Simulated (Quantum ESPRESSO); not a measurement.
## Monolayer TlF: surface electronic structure

Aim: the bands that angle-resolved photoemission would see on monolayer TlF, and the vacuum level.

Program: Quantum ESPRESSO 7.5. Level of theory: DFT, PBE, plane waves, ultrasoft GBRV pseudopotentials, scalar-relativistic, in the first sound run; inputs show where later runs differ. Results are calculated unless marked as measured.

The database entry behind the starting cell is an old determination (1935), so it need not match the best structure at ambient conditions.

## 1. Set-up

Symmetry: Fmmm, No. 69, orthorhombic system. The conventional cell has a = 5.180 Å, b = 5.495 Å, c = 6.080 Å, α = 90.00°, β = 90.00°, γ = 90.00°. Nearest to Tl lie 2 F at 2.59 Å. F has 2 Tl at 2.59 Å nearest. Farther neighbours and most contacts between anions are not listed.

Structure file:

```cif
data_structure
_symmetry_space_group_name_H-M 'P 1'
_symmetry_Int_Tables_number 1
_cell_length_a 4.0976
_cell_length_b 3.9937
_cell_length_c 3.7758
_cell_angle_alpha 63.586
_cell_angle_beta 60.797
_cell_angle_gamma 55.616
_cell_volume 43.27
loop_
_atom_site_label
_atom_site_type_symbol
_atom_site_fract_x
_atom_site_fract_y
_atom_site_fract_z
_atom_site_occupancy
Tl1 Tl 0.00000 0.00000 0.00000 1
F2 F 0.50000 0.50000 0.50000 1
```

## 2. The crystal that the slab is cut from

The crystal itself, as given and without relaxation, is the reference for what the surface changes.

The input, scf.in:

```
&control
  calculation = 'scf'
  prefix = 'pes'
  outdir = './tmp'
  pseudo_dir = './pp'
  tprnfor = .true.
  tstress = .true.
/
&system
  ibrav = 0
  nat = 2
  ntyp = 2
  ecutwfc = 40.0
  ecutrho = 200.0
  occupations = 'smearing'
  nbnd = 14
  smearing = 'fd'
  degauss = 0.00147
/
&electrons
  conv_thr = 2e-09
  mixing_beta = 0.5
  electron_maxstep = 120
/
ATOMIC_SPECIES
Tl 204.3800 tl_pbe_v1.2.uspp.F.UPF
F 18.9984 f_pbe_v1.4.uspp.F.UPF
CELL_PARAMETERS angstrom
 0.000000000 2.747500000 3.040000000
 2.590000000 0.000000000 3.040000000
 2.590000000 2.747500000 0.000000000
ATOMIC_POSITIONS crystal
Tl 0.000000000 0.000000000 0.000000000
F 0.500000000 0.500000000 0.500000000
K_POINTS automatic
8 8 8 0 0 0
```

Started as:

```bash
OMP_NUM_THREADS=1 mpirun -n 8 pw.x -nk 8 -in scf.in > scf.out
```

The log of the run:

```text
Program PWSCF v.7.5 starts

     This program is part of the open-source Quantum ESPRESSO suite
     for quantum simulation of materials; please cite
         "P. Giannozzi et al., J. Phys.:Condens. Matter 21 395502 (2009);
         "P. Giannozzi et al., J. Phys.:Condens. Matter 29 465901 (2017);
         "P. Giannozzi et al., J. Chem. Phys. 152 154105 (2020);
          URL
     in publications or presentations arising from this work. More details at

     Parallel version (MPI & OpenMP), running on       8 processor cores
     Number of MPI processes:                 8
     Threads/MPI process:                     1

     MPI processes distributed on     1 nodes
     9220 MiB available memory on the printing compute node when the environment starts

     Current dimensions of program PWSCF are:
     Max number of different atomic species (ntypx) = 10
     Max number of k-points (npk) =  40000
     Max angular momentum in pseudopotentials (lmaxx) =  4
     Message from routine setup:
     using ibrav=0 with symmetry is DISCOURAGED, use correct ibrav instead

     K-points division:     npool     =       8
     Subspace diagonalization in iterative solution of the eigenvalue problem:
     a serial algorithm will be used

     G-vector sticks info
     --------------------
     sticks:   dense  smooth     PW     G-vecs:    dense   smooth      PW
     Sum         765     617    195                13917     9989    1765

     Using Slab Decomposition

     bravais-lattice index     =            0
     lattice parameter (alat)  =       7.7433  a.u.
     unit-cell volume          =     291.9696 (a.u.)^3
     number of atoms/cell      =            2
     number of atomic types    =            2
     number of electrons       =        20.00
     number of Kohn-Sham states=           14
     kinetic-energy cutoff     =      40.0000  Ry
     charge density cutoff     =     200.0000  Ry
     scf convergence threshold =      2.0E-09
     mixing beta               =       0.5000
     number of iterations used =            8  plain     mixing
     Exchange-correlation=  SLA  PW   PBX  PBC
                           (   1   4   3   4   0   0   0)

     celldm(1)=   7.743349  celldm(2)=   0.000000  celldm(3)=   0.000000
     celldm(4)=   0.000000  celldm(5)=   0.000000  celldm(6)=   0.000000

     crystal axes: (cart. coord. in units of alat)
               a(1) = (   0.000000   0.670514   0.741897 )
               a(2) = (   0.632077   0.000000   0.741897 )
               a(3) = (   0.632077   0.670514   0.000000 )

     reciprocal axes: (cart. coord. in units 2 pi/alat)
               b(1) = ( -0.791043  0.745697  0.673948 )
               b(2) = (  0.791043 -0.745697  0.673948 )
               b(3) = (  0.791043  0.745697 -0.673948 )

     PseudoPot. # 1 for Tl read from file:
     ./pp/tl_pbe_v1.2.uspp.F.UPF
     Pseudo is Ultrasoft + core correction, Zval = 13.0
     Generated by new atomic code, or converted to UPF format
     Using radial grid of  899 points,  6 beta functions with:
                l(1) =   0
                l(2) =   0
                l(3) =   1
                l(4) =   1
                l(5) =   2
                l(6) =   2
     Q(r) pseudized with  6 coefficients,  rinner =    1.100   1.100   1.100
                                                       1.100   1.100

     PseudoPot. # 2 for F  read from file:
     ./pp/f_pbe_v1.4.uspp.F.UPF
     Pseudo is Ultrasoft, Zval =  7.0
     Generated by new atomic code, or converted to UPF format
     Using radial grid of  799 points,  4 beta functions with:
                l(1) =   0
                l(2) =   0
                l(3) =   1
                l(4) =   1
     Q(r) pseudized with  8 coefficients,  rinner =    0.950   0.950   0.950

     atomic species   valence    mass     pseudopotential
     Tl               13.00   204.38000     Tl( 1.00)
     F                 7.00    18.99840     F ( 1.00)

      8 Sym. Ops., with inversion, found

   Cartesian axes

     site n.     atom                  positions (alat units)
         1        Tl     tau(   1) = (   0.0000000   0.0000000   0.0000000  )
         2        F      tau(   2) = (   0.6320767   0.6705138   0.7418970  )

     number of k points=    95  Fermi-Dirac smearing, width (Ry)=  0.0015
                       cart. coord. in units 2pi/alat
        k(    1) = (   0.0000000   0.0000000   0.0000000), wk =   0.0039062
        k(    2) = (   0.0988804   0.0932121  -0.0842435), wk =   0.0312500
        k(    3) = (   0.1977608   0.1864242  -0.1684870), wk =   0.0312500
        k(    4) = (   0.2966412   0.2796363  -0.2527305), wk =   0.0312500
        k(    5) = (  -0.3955216  -0.3728484   0.3369740), wk =   0.0156250
        k(    6) = (   0.1977608   0.0000000   0.0000000), wk =   0.0078125
        k(    7) = (   0.2966412   0.0932121  -0.0842435), wk =   0.0312500
        k(    8) = (   0.3955216   0.1864242  -0.1684870), wk =   0.0312500
        k(    9) = (  -0.2966412  -0.4660605   0.4212175), wk =   0.0312500
        k(   10) = (  -0.1977608  -0.3728484   0.3369740), wk =   0.0312500
        k(   11) = (  -0.0988804  -0.2796363   0.2527305), wk =   0.0312500
        k(   12) = (   0.0000000  -0.1864242   0.1684870), wk =   0.0156250
        k(   13) = (   0.3955216   0.0000000   0.0000000), wk =   0.0078125
        k(   14) = (   0.4944020   0.0932121  -0.0842435), wk =   0.0312500
        k(   15) = (  -0.1977608  -0.5592726   0.5054610), wk =   0.0312500
        k(   16) = (  -0.0988804  -0.4660605   0.4212175), wk =   0.0312500
[...]
k(   88) = (  -0.0988804  -0.0932121   0.5897045), wk =   0.0312500
        k(   89) = (  -0.7910432   0.5592726   0.0000000), wk =   0.0078125
        k(   90) = (  -0.7910432   0.0000000   0.5054610), wk =   0.0078125
        k(   91) = (   0.0000000  -0.7456968   0.0000000), wk =   0.0039062
        k(   92) = (   0.1977608  -0.7456968   0.0000000), wk =   0.0078125
        k(   93) = (   0.3955216  -0.7456968   0.0000000), wk =   0.0078125
        k(   94) = (   0.5932824  -0.7456968   0.0000000), wk =   0.0078125
        k(   95) = (   0.0000000   0.0000000  -0.6739480), wk =   0.0039062

     Dense  grid:    13917 G-vectors     FFT dimensions: (  36,  36,  36)

     Smooth grid:     9989 G-vectors     FFT dimensions: (  32,  32,  30)

     Estimated max dynamical RAM per process >      21.04 MB

     Estimated total dynamical RAM >     144.55 MB

     Check: negative core charge=   -0.000008

     Initial potential from superposition of free atoms

     starting charge      19.9951, renormalised to      20.0000

[...]
k =-0.7910 0.0000 0.0000 (  1258 PWs)   bands (ev):

[...]
k = 0.0000 0.1864 0.0000 (  1255 PWs)   bands (ev):

[...]
k = 0.0989 0.2796-0.0842 (  1252 PWs)   bands (ev):

[...]
k = 0.1978 0.3728-0.1685 (  1250 PWs)   bands (ev):

[...]
k =-0.4944-0.2796 0.4212 (  1248 PWs)   bands (ev):

[...]
k =-0.3955-0.1864 0.3370 (  1245 PWs)   bands (ev):

[...]
k =-0.2966-0.0932 0.2527 (  1251 PWs)   bands (ev):

[...]
k =-0.1978 0.0000 0.1685 (  1248 PWs)   bands (ev):

[...]
k = 0.0000 0.0000 0.1685 (  1253 PWs)   bands (ev):

[...]
k = 0.1978 0.1864 0.0000 (  1250 PWs)   bands (ev):

[...]
k = 0.2966 0.2796-0.0842 (  1247 PWs)   bands (ev):

[...]
k =-0.3955-0.3728 0.5055 (  1251 PWs)   bands (ev):

[...]
k =-0.2966-0.2796 0.4212 (  1245 PWs)   bands (ev):

[...]
k =-0.1978-0.1864 0.3370 (  1242 PWs)   bands (ev):

[...]
k =-0.0989-0.0932 0.2527 (  1243 PWs)   bands (ev):

[...]
k = 0.3955 0.1864 0.0000 (  1241 PWs)   bands (ev):

[...]
k =-0.2966-0.4661 0.5897 (  1245 PWs)   bands (ev):

[...]
k =-0.1978-0.3728 0.5055 (  1240 PWs)   bands (ev):

[...]
k = 0.0000-0.1864 0.3370 (  1232 PWs)   bands (ev):

[...]
k = 0.3955 0.0000 0.1685 (  1243 PWs)   bands (ev):

[...]
k = 0.0000-0.3728 0.5055 (  1238 PWs)   bands (ev):

[...]
k =-0.2966 0.6525-0.4212 (  1244 PWs)   bands (ev):

[...]
k =-0.1978 0.7457-0.5055 (  1252 PWs)   bands (ev):

[...]
k =-0.7910 0.1864 0.0000 (  1238 PWs)   bands (ev):

[...]
k =-0.1978 0.5593-0.3370 (  1250 PWs)   bands (ev):

[...]
k =-0.0989 0.6525-0.4212 (  1248 PWs)   bands (ev):

[...]
k =-0.7910 0.0000 0.1685 (  1248 PWs)   bands (ev):

[...]
k =-0.0989 0.4661-0.2527 (  1253 PWs)   bands (ev):

[...]
k = 0.0000 0.5593-0.3370 (  1253 PWs)   bands (ev):

[...]
k = 0.0000 0.3728-0.1685 (  1242 PWs)   bands (ev):

[...]
k = 0.0000 0.3728 0.0000 (  1250 PWs)   bands (ev):

[...]
k = 0.0989 0.4661-0.0842 (  1253 PWs)   bands (ev):

[...]
k =-0.3955 0.0000 0.3370 (  1253 PWs)   bands (ev):

[...]
k = 0.1978 0.3728 0.0000 (  1249 PWs)   bands (ev):

[...]
k =-0.1978 0.0000 0.3370 (  1242 PWs)   bands (ev):

[...]
k = 0.0000 0.0000 0.3370 (  1238 PWs)   bands (ev):

[...]
k = 0.0000-0.1864 0.5055 (  1238 PWs)   bands (ev):

[...]
k =-0.7910 0.3728 0.0000 (  1222 PWs)   bands (ev):

[...]
k =-0.1978 0.7457-0.3370 (  1246 PWs)   bands (ev):

[...]
k =-0.0989 0.6525-0.2527 (  1254 PWs)   bands (ev):

[...]
k =-0.7910 0.0000 0.3370 (  1260 PWs)   bands (ev):

[...]
k = 0.0000 0.5593-0.1685 (  1245 PWs)   bands (ev):

[...]
k = 0.0000 0.5593 0.0000 (  1260 PWs)   bands (ev):

[...]
k =-0.6922-0.0932 0.5897 (  1246 PWs)   bands (ev):

[...]
k =-0.5933-0.0000 0.5055 (  1254 PWs)   bands (ev):

[...]
k =-0.5933-0.1864 0.6739 (  1250 PWs)   bands (ev):

[...]
k =-0.4944-0.0932 0.5897 (  1261 PWs)   bands (ev):

[...]
k =-0.3955 0.0000 0.5055 (  1253 PWs)   bands (ev):

[...]
k =-0.3955-0.1864 0.6739 (  1258 PWs)   bands (ev):

[...]
k =-0.2966-0.0932 0.5897 (  1250 PWs)   bands (ev):

[...]
k =-0.1978 0.0000 0.5055 (  1242 PWs)   bands (ev):

[...]
k = 0.0000 0.0000 0.5055 (  1252 PWs)   bands (ev):

[...]
k =-0.1978-0.1864 0.6739 (  1244 PWs)   bands (ev):

[...]
k =-0.0989-0.0932 0.5897 (  1250 PWs)   bands (ev):

   -15.3430  -3.7889  -3.6462  -3.5917  -3.5373  -3.4889   1.7953   2.4877
[...]
k =-0.7910 0.5593 0.0000 (  1244 PWs)   bands (ev):

   -15.3389  -3.7628  -3.6522  -3.6181  -3.5214  -3.4812   2.1185   2.3255
[...]
k =-0.7910 0.0000 0.5055 (  1256 PWs)   bands (ev):

   -15.3224  -3.7673  -3.6368  -3.6224  -3.4521  -3.4228   2.1168   2.3715
[...]
k = 0.0000-0.7457 0.0000 (  1238 PWs)   bands (ev):

   -15.3242  -3.8006  -3.6177  -3.5996  -3.4441  -3.4215   2.0312   2.4366
     3.0875   3.3874   9.8656  12.4139  13.2766  14.7868

          k = 0.1978-0.7457 0.0000 (  1252 PWs)   bands (ev):

   -15.3180  -3.7711  -3.6226  -3.5959  -3.5430  -3.4943   1.7917   2.2063
     3.0050   4.5408  10.0607  11.0990  12.4655  16.8061

          k = 0.3955-0.7457 0.0000 (  1260 PWs)   bands (ev):

   -15.3166  -3.6836  -3.6759  -3.6444  -3.5966  -3.5867   1.4845   2.5682
     2.7332   5.3843   9.7974  10.7552  11.7843  20.1847

          k = 0.5933-0.7457 0.0000 (  1252 PWs)   bands (ev):

   -15.3344  -3.7668  -3.6451  -3.5770  -3.5717  -3.5387   1.7959   2.3640
     2.8420   4.3694   9.1592  12.1201  12.9259  17.6490

          k = 0.0000 0.0000-0.6739 (  1260 PWs)   bands (ev):

   -15.3474  -3.8114  -3.6361  -3.5735  -3.5169  -3.4530   2.1850   2.6657
     2.9292   2.9668   8.9882  13.5488  13.9487  15.5491

     the Fermi energy is     6.8914 ev

!    total energy              =    -193.66606339 Ry
     estimated scf accuracy    <          7.1E-10 Ry
     smearing contrib. (-TS)   =       0.00000000 Ry
     internal energy E=F+TS    =    -193.66606339 Ry

     The total energy is F=E-TS. E is the sum of the following terms:
     one-electron contribution =     -48.84236595 Ry
     hartree contribution      =      39.71106499 Ry
     xc contribution           =     -71.45847732 Ry
     ewald contribution        =    -113.07628510 Ry

     convergence has been achieved in  10 iterations

     negative rho (up, down):  4.783E-02 0.000E+00

     Forces acting on atoms (cartesian axes, Ry/au):

     atom    1 type  1   force =    -0.00000000   -0.00000000    0.00000000
     atom    2 type  2   force =     0.00000000    0.00000000   -0.00000000

     Total force =     0.000000     Total SCF correction =     0.000000

     Computing stress (Cartesian axis) and pressure

     negative rho (up, down):  4.783E-02 0.000E+00
          total   stress  (Ry/bohr**3)                   (kbar)     P=       25.02
   0.00044247   0.00000000  -0.00000000           65.09        0.00       -0.00
  -0.00000000   0.00014934   0.00000000           -0.00       21.97        0.00
  -0.00000000  -0.00000000  -0.00008165           -0.00       -0.00      -12.01

     XML data file, charge density, pseudopotentials, collected wavefunctions

     Called by init_run:

     Called by electrons:

     Called by c_bands:

     Called by *egterg:

     Called by h_psi:
                                        0.00s GPU  (     529 calls)

     General routines

     Parallel routines

=------------------------------------------------------------------------------=
   JOB DONE.
=------------------------------------------------------------------------------=
```

The job ended after 6.5 s (8 MPI ranks of Arm Neoverse N1, shared host).

This step gave:

```
free energy       : -2634.9610 eV
Fermi energy      : 6.891 eV
pressure          : 2.502 GPa
gap on the k-mesh : 1.936 eV
```

At this level the gap is 1.94 eV on the k-mesh of the self-consistent run, which can miss the band edges.

(Part 1 of 11 ends here.)

[Logs are printed without paths, hosts, clocks, repeated set-up lines and the standing remarks that a program may print on its own settings, such as how far it seeks lower states.]

[Hosts, paths, dates, database ids (printed as entryN), source tags and the programs' standing remarks are cut or masked in the printed files.]

[Maps of the electrostatic potential energy from the unnamed code leave out the sawtooth potential of an applied field or a dipole correction, so their vacuum need not be flat; work functions include it.]
